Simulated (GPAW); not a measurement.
# O K edge of the forms of BaTiO3

How far does the O K near-edge structure depend on which form of BaTiO3 is probed?

Each spectrum comes from a core-hole supercell calculation (GPAW, LDA, full core hole (charged cell), supercells with 5.7 to 5.7 Å between holes, Gaussian full width 0.9 eV up to 4 eV, rising linearly to 3.5 eV at 25 eV). Logs are left out.

## (1) The absorbers

| crystal | absorber's surroundings | own zero (eV) | rising edge (eV) | first and strongest maxima up to 24 eV above its own zero, eV (height) |
| --- | --- | --- | --- | --- |
| BaTiO3 (R3m) | 1 Ti at 1.87 Å and 1 Ti at 2.14 Å (linear, site symmetry m) | 524.8 | 525.1 | 0.9 eV (1.30), 4.8 eV (1.62), 6.2 eV (1.54) and 11.8 eV (1.60) |
| BaTiO3 (Pm-3m) | 2 Ti at 2.00 Å (linear, site symmetry 4/mmm) | 524.2 | 525.0 | 1.4 eV (1.26), 5.3 eV (1.58), 6.8 eV (1.56) and 12.5 eV (1.67) |

Volume per atom: 12.84 Å³ (R3m) and 12.86 Å³ (Pm-3m).

The rising edge is the photon energy at which the scaled intensity first reaches 0.6 (total-energy differences plus the lowest empty eigenvalue of the charged cell, less 8.8 eV, the free-atom term for the hole's spin); it carries a common error. In the free atom LDA prices this hole about 4 eV below PBE, which is itself good to a few eV.

## (2) The spectra

Energy from 524.2 eV, the lowest zero; each curve has a mean of 1 over its first 20 eV:

| E (eV) | BaTiO3 R3m | BaTiO3 Pm-3m |
| --- | --- | --- |
| -2.00 | 0.00 | 0.00 |
| -1.25 | 0.00 | 0.00 |
| -0.50 | 0.00 | 0.01 |
| 0.25 | 0.08 | 0.18 |
| 1.00 | 0.83 | 1.00 |
| 1.75 | 1.20 | 1.04 |
| 2.50 | 0.66 | 0.62 |
| 3.25 | 0.88 | 0.80 |
| 4.00 | 0.81 | 0.78 |
| 4.75 | 1.36 | 1.35 |
| 5.50 | 1.61 | 1.56 |
| 6.25 | 1.48 | 1.47 |
| 7.00 | 1.51 | 1.53 |
| 7.75 | 0.99 | 0.98 |
| 8.50 | 0.43 | 0.41 |
| 9.25 | 0.28 | 0.29 |
| 10.00 | 0.44 | 0.47 |
| 10.75 | 0.85 | 0.86 |
| 11.50 | 1.33 | 1.33 |
| 12.25 | 1.59 | 1.64 |
| 13.00 | 1.50 | 1.61 |
| 13.75 | 1.30 | 1.39 |
| 14.50 | 1.21 | 1.27 |
| 15.25 | 1.18 | 1.20 |
| 16.00 | 1.04 | 1.06 |
| 16.75 | 0.89 | 0.90 |
| 17.50 | 0.82 | 0.83 |
| 18.25 | 0.79 | 0.80 |
| 19.00 | 0.71 | 0.72 |
| 19.75 | 0.59 | 0.59 |
| 20.50 | 0.48 | 0.47 |
| 21.25 | 0.42 | 0.42 |
| 22.00 | 0.41 | 0.42 |
| 22.75 | 0.44 | 0.44 |
| 23.50 | 0.46 | 0.45 |
| 24.25 | 0.48 | 0.47 |
| 25.00 | 0.51 | 0.50 |
| 25.75 | 0.55 | 0.54 |
| 26.50 | 0.61 | 0.60 |
| 27.25 | 0.67 | 0.67 |
| 28.00 | 0.75 | 0.75 |
| 28.75 | 0.84 | 0.84 |
| 29.50 | 0.92 | 0.92 |
| 30.25 | 1.00 | 0.99 |
| 31.00 | 1.07 | 1.05 |
| 31.75 | 1.11 | 1.10 |

## (3) Reading

After the best relative shift (up to 4 eV allowed) the shapes differ by 7 % r.m.s. (of the curve's own r.m.s. level). Between 0 and 20 eV on the axis shown, they part most near 2.0 eV, where BaTiO3 (R3m) is higher by 0.2. The rising edges coincide within 0.3 eV. On this measure the closest forms look alike, so telling them apart would rest on single features. How much of a difference is left by the finite cells wasn't tested for these crystals. A K edge sees empty p states; the first features are O p mixed into the empty d states of the Ti neighbours, and the broad ones above probably into the cations' higher empty bands.

 Lifetime broadening is put in by hand, and intensities beyond about 20 eV depend on it. Meshes are coarse enough for small ripples in BaTiO3 (R3m) and BaTiO3 (Pm-3m). All cells keep the holes under 6.5 Å apart, so shapes are probably not fully converged. The structures are entries of the Crystallography Open Database, used as given.

Measured cost of this study's runs, whether or not they are used above (GPAW, LDA, BaTiO3, cutoff 500 eV), on shared hosts:

| run | atoms | k-mesh | spectrum's k-mesh | empty bands | core hole | hardware | runs | wall time |
| --- | --- | --- | --- | --- | --- | --- | --- | --- |
| SCF | 5 | 6×6×6 | – | – | – | 2 MPI ranks of Arm Neoverse V2 | 1 | 19 s |
| SCF | 10 | 5×5×5 | – | – | – | 2 MPI ranks of Arm Neoverse V2 | 4 | 40 to 43 s each |
| core-level spectrum | 10 | 5×5×5 | 6×6×6 | 90 | FCH | 2 MPI ranks of Arm Neoverse V2 | 1 | 2.9 min |
| SCF | 5 | 6×6×6 | – | – | – | 4 MPI ranks of Intel Xeon Platinum 8488C (Sapphire Rapids) | 1 | 25 s |
| SCF | 10 | 4×4×4 | – | – | – | 4 MPI ranks of Intel Xeon Platinum 8488C (Sapphire Rapids) | 5 | 24 to 42 s each |
| core-level spectrum | 10 | 4×4×4 | 5×5×5 | 89 | FCH | 4 MPI ranks of Intel Xeon Platinum 8488C (Sapphire Rapids) | 1 | 1.9 min |

[Hosts, paths, dates, database ids (printed as entryN), source tags and the programs' standing remarks are cut or masked in the printed files.]
